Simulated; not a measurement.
# Bands, cutoff and cost in G0W0 for TlBr (Pm-3m), part 2 of 2

How do accuracy and time trade against each other in G0W0 on TlBr (Pm-3m)?

G0W0 on PBE, plane waves, PAW; PAW set soft_1. Known limits of the many-body steps: not at the basis limit; no spin-orbit coupling; coarse k mesh.

So far. Step 4 (404 empty bands, screening to 200 eV): Against the run with 4×4×4 mesh, 188 empty bands, screening to 120 eV, PAW set soft_1 files, the gap moves by +0.16 eV.

### 5. Changing the frequency model: 4×4×4 mesh, 188 empty bands, screening to 120 eV, plasmon pole, PAW set soft_1 files

A plasmon pole stands in for the full frequency dependence of the screening; this run shows what that costs in accuracy. Bands and cutoff differ from the step before, so it is read against an earlier run that matches them.

Contents of input.yaml:

```yaml
crystal:
  lattice:
    - [3.98, 0.0, 0.0]
    - [0.0, 3.98, 0.0]
    - [0.0, 0.0, 3.98]
  atoms:
    - { symbol: Tl, position: [0.0, 0.0, 0.0] }
    - { symbol: Br, position: [0.5, 0.5, 0.5] }
kpoints:
  mp_grid: { grid: [4, 4, 4] }
hamiltonian:
  xc: pbe
  pseudopotentials: { kind: paw, paw: { folder: soft_1 } }
scf:
  occupations: { method: fixed }
gw:
  n_empty_bands: 188
  ecut_chi: 120
  qp_bands: [v2, c2]
  qp_kpoints: band_edges
  screening: { model: godby_needs }
```

On the command line:

```bash
$ dft run input.yaml --threads 24 --pin off --max-ram 82944MiB --backend cuda --events-out ev --progress --plain --runs-dir out --devices 1 --max-vram 78GiB
```

Numbers of over 12 decimals in the logs are rounded to 6 here.

Log:

```text
GPUs: using 1 of 1 available (devices: 1).
[...]
GPU FFT provider: cuFFT
GPU libraries: cuBLAS 13.8.1, cuFFT 12.4.0, cuSOLVER 12.3.2
[...]
Crystal: 2 atoms, lattice volume = 63.045 Å³
Basis set: ecut = 420 eV, 1237 PW (Γ)
Bands: 14, of which v1, the nominal top of the filled ones, is band 10 counted from 1 (9 counted from 0)
Symmetry: 48 space group operations
[...]
k-points: 10 of 64
[...]
3    12     10.6990    -8.4421    -3.9499   -12.8337  0.8007    11.1424    11.1407  root
[...]
9     9      3.3394   -19.0122     2.9507   -15.0207  0.7768     2.2905     2.2986  root
     9    10      3.3394   -19.0122     2.9507   -15.0207  0.7768     2.2905     2.2986  root
     9    11      7.3945    -6.0888    -3.2976    -9.5470  0.8220     7.5553     7.5551  root
     9    12      7.3945    -6.0888    -3.2976    -9.5470  0.8220     7.5553     7.5551  root
[key lines of the parts left out:]
SCF converged after 7 iterations
Free energy (F): -14231.168012 eV
Fermi energy:    5.256802 eV
```

It took 3.1 s on 1 × NVIDIA GB200 (shared by 2 runs) with 24 threads of Arm Neoverse V2, shared host; peak memory 1.2 GiB; 6.8 s of CPU time.

Numbers from this step:

| Property | Result |
| --- | --- |
| bands summed | 198 |
| plasmon-pole fit frequency | 20.91 eV |
| RPA ε∞ on this mesh (eigenvalues) | 6.580, 6.580, 6.580 |
| plane waves in the screening matrix | 179 |
| G0W0 gap on the mesh | 2.806 eV |
| k of the valence top | 0, 0, -0.5 |
| k of the conduction bottom | 0, 0, -0.5 |
| starting gap on the mesh | 1.855 eV |
| least direct G0W0 gap on the computed points | 2.806 eV |

Against the run with 4×4×4 mesh, 188 empty bands, screening to 120 eV, PAW set soft_1 files, the gap moves by −0.017 eV.

### 6. Changing the files: 4×4×4 mesh, 188 empty bands, screening to 120 eV, hard PAW files

Other atomic data (hard PAW) test the pseudisation: the cutoff goes from 420 to 680 eV and the valence electrons from 20 to 38, which opens shells that were frozen.

This step: G0W0 on PBE, plane waves, PAW.

input.yaml, the sections that differ from step 5:

```yaml
hamiltonian:
  xc: pbe
  pseudopotentials: { kind: paw, source: dft }
gw:
  n_empty_bands: 188
  ecut_chi: 120
  qp_bands: [v2, c2]
  qp_kpoints: band_edges
  screening: { model: contour_deformation }
# crystal, kpoints, scf: as in step 5
```

Log:

```text
GPUs: using 1 of 1 available (devices: 1).
[...]
GPU FFT provider: cuFFT
GPU libraries: cuBLAS 13.8.1, cuFFT 12.4.0, cuSOLVER 12.3.2
[...]
Crystal: 2 atoms, lattice volume = 63.045 Å³
Basis set: ecut = 680 eV, 2517 PW (Γ)
Bands: 23, of which v1, the nominal top of the filled ones, is band 19 counted from 1 (18 counted from 0)
Symmetry: 48 space group operations
[...]
k-points: 10 of 64
[...]
3    21     12.6994    -8.4356    -4.0531   -12.8286  0.7596    13.0429    13.0392  root
[...]
9    18      5.3377   -19.0153     3.0678   -15.0209  0.7170     4.3786     4.4110  root
     9    19      5.3377   -19.0153     3.0678   -15.0209  0.7170     4.3786     4.4110  root
     9    20      9.3951    -6.0969    -3.3199    -9.5550  0.8014     9.5336     9.5333  root
     9    21      9.3951    -6.0969    -3.3199    -9.5550  0.8014     9.5336     9.5333  root
[key lines of the parts left out:]
SCF converged after 8 iterations
Free energy (F): -20689.939741 eV
Fermi energy:    7.257089 eV
```

Elapsed: 3.5 s, on 1 × NVIDIA GB200 (shared by 2 runs) with 24 threads; peak memory 1.3 GiB.

This step gave:

| Item | Value |
| --- | --- |
| bands summed | 207 |
| RPA ε∞ on this mesh (eigenvalues) | 6.582, 6.582, 6.582 |
| plane waves in the screening matrix | 179 |
| G0W0 gap on the mesh | 2.802 eV |
| k of the valence top | 0, 0, -0.5 |
| k of the conduction bottom | 0, 0, -0.5 |
| starting gap on the mesh | 1.854 eV |
| least direct G0W0 gap on the computed points | 2.802 eV |

Against the run with 4×4×4 mesh, 188 empty bands, screening to 120 eV, PAW set soft_1 files, the gap moves by −0.02 eV.

### 7. The runs together

Times are wall times on 1 × NVIDIA GB200 (shared by 2 runs) with 24 threads of Arm Neoverse V2, shared host, good to a factor of about two.

| mesh | files | frequency | bands summed | cutoff (eV) | start (eV) | G0W0 (eV) | time | host memory (GiB) |
| --- | --- | --- | --- | --- | --- | --- | --- | --- |
| 4×4×4 | PAW set soft_1 | contour deformation | 76 | 60 | 1.855 | 2.636 | 2.8 s | 1.1 |
| 4×4×4 | PAW set soft_1 | contour deformation | 198 | 120 | 1.855 | 2.823 | 3.7 s | 1.2 |
| 4×4×4 | PAW set soft_1 | contour deformation | 414 | 200 | 1.855 | 2.981 | 4.3 s | 1.5 |
| 4×4×4 | PAW set soft_1 | plasmon pole | 198 | 120 | 1.855 | 2.806 | 3.1 s | 1.2 |
| 4×4×4 | hard PAW | contour deformation | 207 | 120 | 1.854 | 2.802 | 3.5 s | 1.3 |

The parts of the quasiparticle energy at the two band edges (eV; QP = start + Σx + Σc − Vxc):

| run | edge | start | Σx | Σc | Vxc | Z | QP |
| --- | --- | --- | --- | --- | --- | --- | --- |
| 76 bands | valence top | 5.26 | -19.00 | 1.89 | -16.67 | 0.77 | 4.81 |
| 76 bands | conduction bottom | 7.11 | -6.82 | -3.08 | -10.24 | 0.80 | 7.45 |
| 198 bands | valence top | 5.26 | -19.00 | 1.52 | -16.67 | 0.76 | 4.45 |
| 198 bands | conduction bottom | 7.11 | -6.82 | -3.26 | -10.24 | 0.80 | 7.27 |
| 414 bands | valence top | 5.26 | -19.00 | 1.28 | -16.67 | 0.76 | 4.21 |
| 414 bands | conduction bottom | 7.11 | -6.82 | -3.34 | -10.24 | 0.80 | 7.19 |

### 8. Summary of results

| Item | Value |
| --- | --- |
| 76 bands, 60 eV | 2.636 eV |
| 198 bands, 120 eV | 2.823 eV |
| 414 bands, 200 eV | 2.981 eV |
| estimated limit in bands and cutoff | 3.13 eV |
| mesh and start | 4×4×4, PBE |

What this shows: A line in one over the bands through the two highest rungs gives 3.13 eV, +0.14 eV from the top rung; the pair below gives 2.94 eV, so the estimate is still climbing. The rungs stand 0.49 eV (76 bands), 0.30 eV (198 bands) and 0.14 eV (414 bands) from it. From 76 to 414 bands the gap moves by +0.34 eV. Σc changes by −0.60 eV at the valence top and −0.26 eV at the conduction bottom, so the valence edge carries most of the change. The plasmon-pole model gives −0.02 eV against contour deformation, 2 % of the correction. Hard PAW files move the gap by −0.02 eV at equal bands and cutoff, −0.001 eV of it in the start. The 4×4×4 mesh is coarse for this cell (its supercell is 16 Å along the shortest edge). The RPA ε∞ on it, from the PBE start, is 6.58; such meshes misread the long-range screening, most where the gap is narrow. Where an edge is built on 6p states of lead, bismuth or thallium, scalar-relativistic gaps usually stand too wide, by a few tenths to over one eV. The many-body steps are scalar-relativistic: spin-orbit coupling is not in them.

[Paths, hosts, dates, memory and timing lines, banners, echoed tables and standing remarks are left out of the program output.]

[Logs are printed without paths, hosts, clocks, repeated set-up lines and the standing remarks that a program may print on its own settings, such as how far it seeks lower states.]

[Runs of the session that timed out or met a known fault of the program may be left out.]

[Cells called generated may have been cut or substituted from an entry of the Crystallography Open Database or the Materials Project.]

[Hosts, paths, dates, database ids (printed as entryN), source tags and the programs' standing remarks are cut or masked in the printed files.]
